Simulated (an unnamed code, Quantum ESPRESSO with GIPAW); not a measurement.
# Shieldings and field gradients in SiO2

The task is to compute the NMR parameters of SiO2 site by site.

Calculated with Quantum ESPRESSO with GIPAW 8.0dev (patched build); DFT, PBEsol, plane-wave PAW (pslibrary 1.0.0 recipes), scalar-relativistic, GIPAW; a patched development version of the program.

### 1. The structure

The structure is hexagonal, space group P6_422 (No. 181). Conventional cell: a = 5.061 Å, b = 5.061 Å, c = 5.541 Å, α = 90.00°, β = 90.00°, γ = 120.00°. Nearest to Si lie 4 O at 1.61 Å. O has 2 Si at 1.61 Å nearest. Farther neighbours and most contacts between anions are not listed.

The cell is a computed entry of the Materials Project; it need not be the form that is stable at ambient conditions.

This structure had its atoms relaxed beforehand (DFT, PBEsol, plane-wave PAW (pslibrary 1.0.0 recipes), Quantum ESPRESSO with GIPAW), starting from the database entry, since shieldings follow bond lengths closely.

### 2. The SCF step

GIPAW is a response on top of the ground state, so the wavefunctions come first. Their errors pass straight into the induced current, hence the tight threshold. No empty states are asked for: the response is solved without them. The mesh has a spacing of 0.38 Å⁻¹ at most. The PAW files were made with ld1.x from the pslibrary 1.0.0 recipes, with GIPAW reconstruction switched on.

scf.in reads:

```
&control
  calculation = 'scf'
  prefix = 'x'
  outdir = './tmp/'
  pseudo_dir = './'
/
&system
  ibrav = 0
  nat = 9
  ntyp = 2
  ecutwfc = 55
  ecutrho = 330
  nbnd = 24
/
&electrons
  conv_thr = 1.0d-10
  mixing_beta = 0.7
  electron_maxstep = 100
/
ATOMIC_SPECIES
  Si 28.085 Si.pbesol-n-kjpaw_psl.1.0.0-gipaw.UPF
  O 15.999 O.pbesol-n-kjpaw_psl.1.0.0-gipaw.UPF
CELL_PARAMETERS angstrom
  5.06052223 0.00000000 0.00000000
  -2.53026111 4.38254081 0.00000000
  0.00000000 0.00000000 5.54135331
ATOMIC_POSITIONS crystal
  Si 0.50000000 0.00000000 0.00000000
  Si 0.50000000 0.50000000 0.66666667
  Si -0.00000000 0.50000000 0.33333333
  O 0.20685550 0.79314450 0.16666667
  O 0.20685550 0.41371099 0.50000000
  O 0.41371099 0.20685550 0.83333333
  O 0.79314450 0.20685550 0.16666667
  O 0.79314450 0.58628901 0.50000000
  O 0.58628901 0.79314450 0.83333333
K_POINTS automatic
  4 4 3 1 1 1
```

Started as:

```bash
> mpirun -np 4 pw.x -nk 4 -in scf.in > scf.out
```

The program printed:

```text
using ibrav=0 with symmetry is DISCOURAGED, use correct ibrav instead

     bravais-lattice index     =            0
     lattice parameter (alat)  =       9.5630  a.u.
     unit-cell volume          =     829.3422 (a.u.)^3
     number of atoms/cell      =            9
     number of atomic types    =            2
     number of electrons       =        48.00
     number of Kohn-Sham states=           24
     kinetic-energy cutoff     =      55.0000  Ry
     charge density cutoff     =     330.0000  Ry
     scf convergence threshold =      1.0E-10
     mixing beta               =       0.7000
     number of iterations used =            8  plain     mixing
     Exchange-correlation= SLA-PW-PSX-PSC
                           (   1   4  10   8   0   0   0)
[...]
Si                4.00    28.08500     Si( 1.00)
     O                 6.00    15.99900     O ( 1.00)

     12 Sym. Ops. (no inversion) found ( 8 have fractional translation)
[...]
number of k points=    12
[...]
Dense  grid:    83797 G-vectors     FFT dimensions: (  60,  60,  72)

     Smooth grid:    45793 G-vectors     FFT dimensions: (  45,  45,  54)

     Check: negative core charge=   -0.000003

     Initial potential from superposition of free atoms

     starting charge      47.9984, renormalised to      48.0000
     Starting wfcs are   36 randomized atomic wfcs

     Self-consistent Calculation

     iteration #  1     ecut=    55.00 Ry     beta= 0.70
     Davidson diagonalization with overlap
     ethr =  1.00E-02,  avg # of iterations =  2.0

     total energy              =    -382.84855386 Ry
     estimated scf accuracy    <       2.84632026 Ry

     iteration #  2     ecut=    55.00 Ry     beta= 0.70
     Davidson diagonalization with overlap
     ethr =  5.93E-03,  avg # of iterations =  6.7

     total energy              =    -384.63887301 Ry
     estimated scf accuracy    <       1.11006850 Ry

     iteration #  3     ecut=    55.00 Ry     beta= 0.70
     Davidson diagonalization with overlap
     ethr =  2.31E-03,  avg # of iterations =  2.0

     total energy              =    -384.59658956 Ry
     estimated scf accuracy    <       0.31074288 Ry

[...]
total energy              =    -384.88686454 Ry
[...]
iteration # 38     ecut=    55.00 Ry     beta= 0.70
     Davidson diagonalization with overlap
     ethr =  3.58E-11,  avg # of iterations =  4.2

     total energy              =    -384.88686454 Ry
     estimated scf accuracy    <       0.00000001 Ry

     iteration # 39     ecut=    55.00 Ry     beta= 0.70
     Davidson diagonalization with overlap
     ethr =  2.47E-11,  avg # of iterations =  5.6

     End of self-consistent calculation
     [one-electron energies left out]

!    total energy              =    -384.88686454 Ry
     total all-electron energy =     -2638.207093 Ry
     estimated scf accuracy    <          2.8E-11 Ry

     The total energy is the sum of the following terms:
     one-electron contribution =    -116.88013892 Ry
     hartree contribution      =      84.14793626 Ry
     xc contribution           =     -63.65398567 Ry
     ewald contribution        =    -129.82313195 Ry
     one-center paw contrib.   =    -158.67754427 Ry

     convergence has been achieved in  39 iterations
[...]
JOB DONE.
```

The job ended after 63 s (4 MPI ranks of Intel Xeon Platinum 8488C (Sapphire Rapids), shared host; peak memory 0.74 GiB; 4.2 min of CPU time).

It converged in 39 cycles to an estimated accuracy of 3e-11 Ry, on 12 irreducible k-points.

### 3. Shieldings

The job finds the current that a weak uniform field induces (applied as a long wave, q_gipaw) and the field that this current makes at each nucleus. On atoms with p or d valence electrons much of the paramagnetic part arises close to the nucleus, where the PAW partial waves rebuild the true states. pawproj makes the reconstruction use the PAW data sets' own projectors.

nmr.in reads:

```
&inputgipaw
  job = 'nmr'
  prefix = 'x'
  tmp_dir = './tmp/'
  restart_mode = 'from_scratch'
  verbosity = 'low'
  q_gipaw = 0.01
  spline_ps = .true.
  conv_threshold = 1.0d-11
  use_nmr_macroscopic_shape = .false.
  pawproj(1) = .true.
  pawproj(2) = .true.
/
```

Started as:

```bash
> mpirun -np 4 gipaw.x -in nmr.in > nmr.out
```

The program printed:

```text
[banner, memory and clock lines left out]
[a note of our patched build left out]

     Parallelizing q-star over 1 images

     IMPORTANT: XC functional enforced from input :
     Exchange-correlation= PBESOL
                           (   1   4  10   8   0   0   0)
     Any further DFT definition will be discarded
     Please, verify this is what you really want

     Check: negative core charge=   -0.000003
[...]
WARNING: some symmetry operations do not permute x, y and z, so the susceptibility and the shape term are
     wrong: all shieldings move alike (in wurtzite BN nosym gave 13 and 6 ppm more at 3 and 6 points an axis).
     Run pw.x with nosym, and raise the mesh until the susceptibility stays

     alpha_pv=     38.4055 eV

     spline_ps is .false., expect some extrapolation errors

     q-space interpolation up to    66.00 Rydberg

     GIPAW job: nmr
     NMR macroscopic correction: no
[...]
Computing the magnetic susceptibility     isolve=0    ethr=  0.1000E-10
     Starting from scratch
     k-point #    1 of    12      pool #  1    cpu time:       1.6
[...]
End of magnetic susceptibility calculation

     f-sum rule (1st term):
           -45.1962          0.0000          0.0000
             0.0000        -45.1962          0.0000
             0.0000          0.0000        -45.1976

     f-sum rule (2nd term):
            -1.0391          0.0000          0.0000
             0.0000         -1.0391          0.0000
             0.0000          0.0000         -1.0376

     f-sum rule (should be   -46.2332):
           -46.2354          0.0000          0.0000
             0.0000        -46.2354          0.0000
             0.0000          0.0000        -46.2352

[... susceptibilities left out ...]
     Contributions to the NMR chemical shifts: -------------------------------

     Macroscopic shape contribution in ppm:                    0.00
             0.0000          0.0000          0.0000
             0.0000          0.0000          0.0000
             0.0000          0.0000          0.0000

     Core contribution in ppm:

     Atom  1  Si  pos: (  0.500000  0.000000  0.000000)  core sigma:         836.91
     Atom  2  Si  pos: (  0.250000  0.433013  0.730011)  core sigma:         836.91
     Atom  3  Si  pos: ( -0.250000  0.433013  0.365005)  core sigma:         836.91
     Atom  4  O   pos: ( -0.189717  0.686883  0.182503)  core sigma:         270.50
     Atom  5  O   pos: (  0.000000  0.358284  0.547508)  core sigma:         270.50
     Atom  6  O   pos: (  0.310283  0.179142  0.912513)  core sigma:         270.50
     Atom  7  O   pos: (  0.689717  0.179142  0.182503)  core sigma:         270.50
     Atom  8  O   pos: (  0.500000  0.507741  0.547508)  core sigma:         270.50
     Atom  9  O   pos: (  0.189717  0.686883  0.912513)  core sigma:         270.50

     Bare contribution in ppm:

     Atom  1  Si  pos: (  0.500000  0.000000  0.000000)  bare sigma:         -26.50
[...]
Atom  2  Si  pos: (  0.250000  0.433013  0.730011)  bare sigma:         -26.50
[...]
Atom  3  Si  pos: ( -0.250000  0.433013  0.365005)  bare sigma:         -26.50
[...]
Atom  4  O   pos: ( -0.189717  0.686883  0.182503)  bare sigma:          59.92
[...]
Atom  5  O   pos: (  0.000000  0.358284  0.547508)  bare sigma:          59.92
[...]
Atom  6  O   pos: (  0.310283  0.179142  0.912513)  bare sigma:          59.92
[...]
Atom  7  O   pos: (  0.689717  0.179142  0.182503)  bare sigma:          59.92
[...]
Atom  8  O   pos: (  0.500000  0.507741  0.547508)  bare sigma:          59.92
[...]
Atom  9  O   pos: (  0.189717  0.686883  0.912513)  bare sigma:          59.92
[...]
Diamagnetic contribution in ppm:

     Atom  1  Si  pos: (  0.500000  0.000000  0.000000)  dia sigma:           1.89
[...]
Atom  2  Si  pos: (  0.250000  0.433013  0.730011)  dia sigma:           1.89
[...]
Atom  3  Si  pos: ( -0.250000  0.433013  0.365005)  dia sigma:           1.89
[...]
Atom  4  O   pos: ( -0.189717  0.686883  0.182503)  dia sigma:          18.60
[...]
Atom  5  O   pos: (  0.000000  0.358284  0.547508)  dia sigma:          18.60
[...]
Atom  6  O   pos: (  0.310283  0.179142  0.912513)  dia sigma:          18.60
[...]
Atom  7  O   pos: (  0.689717  0.179142  0.182503)  dia sigma:          18.60
[...]
Atom  8  O   pos: (  0.500000  0.507741  0.547508)  dia sigma:          18.60
[...]
Atom  9  O   pos: (  0.189717  0.686883  0.912513)  dia sigma:          18.60
[...]
Paramagnetic contribution in ppm:

     Atom  1  Si  pos: (  0.500000  0.000000  0.000000)  para sigma:        -373.51
[...]
Atom  2  Si  pos: (  0.250000  0.433013  0.730011)  para sigma:        -373.51
[...]
Atom  3  Si  pos: ( -0.250000  0.433013  0.365005)  para sigma:        -373.51
[...]
Atom  4  O   pos: ( -0.189717  0.686883  0.182503)  para sigma:          65.02
[...]
Atom  5  O   pos: (  0.000000  0.358284  0.547508)  para sigma:          65.02
[...]
Atom  6  O   pos: (  0.310283  0.179142  0.912513)  para sigma:          65.02
[...]
Atom  7  O   pos: (  0.689717  0.179142  0.182503)  para sigma:          65.02
[...]
Atom  8  O   pos: (  0.500000  0.507741  0.547508)  para sigma:          65.02
[...]
Atom  9  O   pos: (  0.189717  0.686883  0.912513)  para sigma:          65.02
[...]
Paramagnetic US occ-occ contribution in ppm:

     Atom  1  Si  pos: (  0.500000  0.000000  0.000000)  para_oo sigma:          -3.70
[...]
Atom  2  Si  pos: (  0.250000  0.433013  0.730011)  para_oo sigma:          -3.70
[...]
Atom  3  Si  pos: ( -0.250000  0.433013  0.365005)  para_oo sigma:          -3.70
[...]
Atom  4  O   pos: ( -0.189717  0.686883  0.182503)  para_oo sigma:          -2.19
[...]
Atom  5  O   pos: (  0.000000  0.358284  0.547508)  para_oo sigma:          -2.19
[...]
Atom  6  O   pos: (  0.310283  0.179142  0.912513)  para_oo sigma:          -2.19
[...]
Atom  7  O   pos: (  0.689717  0.179142  0.182503)  para_oo sigma:          -2.19
[...]
Atom  8  O   pos: (  0.500000  0.507741  0.547508)  para_oo sigma:          -2.19
[...]
Atom  9  O   pos: (  0.189717  0.686883  0.912513)  para_oo sigma:          -2.19
[...]
Paramagnetic US L_R Q_R contribution in ppm:

     Atom  1  Si  pos: (  0.500000  0.000000  0.000000)  para_lq sigma:           2.49
[...]
Atom  2  Si  pos: (  0.250000  0.433013  0.730011)  para_lq sigma:           2.49
[...]
Atom  3  Si  pos: ( -0.250000  0.433013  0.365005)  para_lq sigma:           2.49
[...]
Atom  4  O   pos: ( -0.189717  0.686883  0.182503)  para_lq sigma:        -202.51
[...]
Atom  5  O   pos: (  0.000000  0.358284  0.547508)  para_lq sigma:        -202.51
[...]
Atom  6  O   pos: (  0.310283  0.179142  0.912513)  para_lq sigma:        -202.51
[...]
Atom  7  O   pos: (  0.689717  0.179142  0.182503)  para_lq sigma:        -202.51
[...]
Atom  8  O   pos: (  0.500000  0.507741  0.547508)  para_lq sigma:        -202.51
[...]
Atom  9  O   pos: (  0.189717  0.686883  0.912513)  para_lq sigma:        -202.51
[...]
Total NMR chemical shifts in ppm: ---------------------------------------
     (adopting the Simpson convention for anisotropy and asymmetry)-----------

     Atom  1  Si  pos: (  0.500000  0.000000  0.000000)  Total sigma:         437.58
           437.1389          0.0000         -0.0000
             0.0000        435.3744         -0.0000
             0.0000         -0.0000        440.2134

     Si      1    anisotropy:      3.96    eta:    0.6689
[...]
Atom  2  Si  pos: (  0.250000  0.433013  0.730011)  Total sigma:         437.58
[... its tensor is left out ...]
     Atom  3  Si  pos: ( -0.250000  0.433013  0.365005)  Total sigma:         437.58
[... its tensor is left out ...]
     Atom  4  O   pos: ( -0.189717  0.686883  0.182503)  Total sigma:         209.34
           195.4959         23.4317        -20.1319
            23.4317        222.5526        -34.8696
           -20.2814        -35.1283        209.9749

     O       4    anisotropy:     84.23    eta:    0.0251
[...]
Atom  5  O   pos: (  0.000000  0.358284  0.547508)  Total sigma:         209.34
[... its tensor is left out ...]
     Atom  6  O   pos: (  0.310283  0.179142  0.912513)  Total sigma:         209.34
[... its tensor is left out ...]
     Atom  7  O   pos: (  0.689717  0.179142  0.182503)  Total sigma:         209.34
[... its tensor is left out ...]
     Atom  8  O   pos: (  0.500000  0.507741  0.547508)  Total sigma:         209.34
[... its tensor is left out ...]
     Atom  9  O   pos: (  0.189717  0.686883  0.912513)  Total sigma:         209.34
[... its tensor is left out ...]
```

Wall time 3.6 min (4 MPI ranks); peak memory 0.49 GiB; 14 min of CPU time.

The f-sum rule is met to 0.0022 of 46.2 (0.005 %). Converged shieldings require that this miss be small, but a small miss does not prove them. gipaw.x warns that with these symmetry operations the susceptibility and the shape term are unreliable; the other terms are not touched.

From the symmetric part of each tensor, with principal values σ11 ≤ σ22 ≤ σ33: σ_iso is their mean, the span is σ33 − σ11 and the skew 3(σ_iso − σ22)/span. (gipaw.x prints an anisotropy in another convention.)

| site | atom no. | atoms in cell | σ_iso (ppm) | span (ppm) | skew |
| --- | --- | --- | --- | --- | --- |
| Si | 1 | 3 | 437.6 | 4.8 | 0.27 |
| O | 4 | 6 | 209.3 | 84.9 | 0.97 |

The macroscopic shape term is switched off. For a spherical sample the valence susceptibility of this run would add about 7 ppm to every site, a rough estimate, since the susceptibility converges slowly and lacks part of the PAW terms, above all in hexagonal and trigonal cells. Differences within the crystal don't depend on it, but shieldings of different compounds can't be compared to better than a few ppm without it.

In this run the largest span is that of O (site symmetry 2), with principal values 180.6, 182.0 and 265.5 ppm.

(Part 1 of 2 ends here.)

[Banner, clock, file and message-heading lines were taken out of the pw.x and gipaw.x logs.]

[Logs are printed without paths, hosts, clocks, repeated set-up lines and the standing remarks that a program may print on its own settings, such as how far it seeks lower states.]

[Hosts, paths, dates, database ids (printed as entryN), source tags and the programs' standing remarks are cut or masked in the printed files.]

[Where no reference line passes its bar on scatter, no shift is given, so a measured shift of this compound may stand uncompared.]
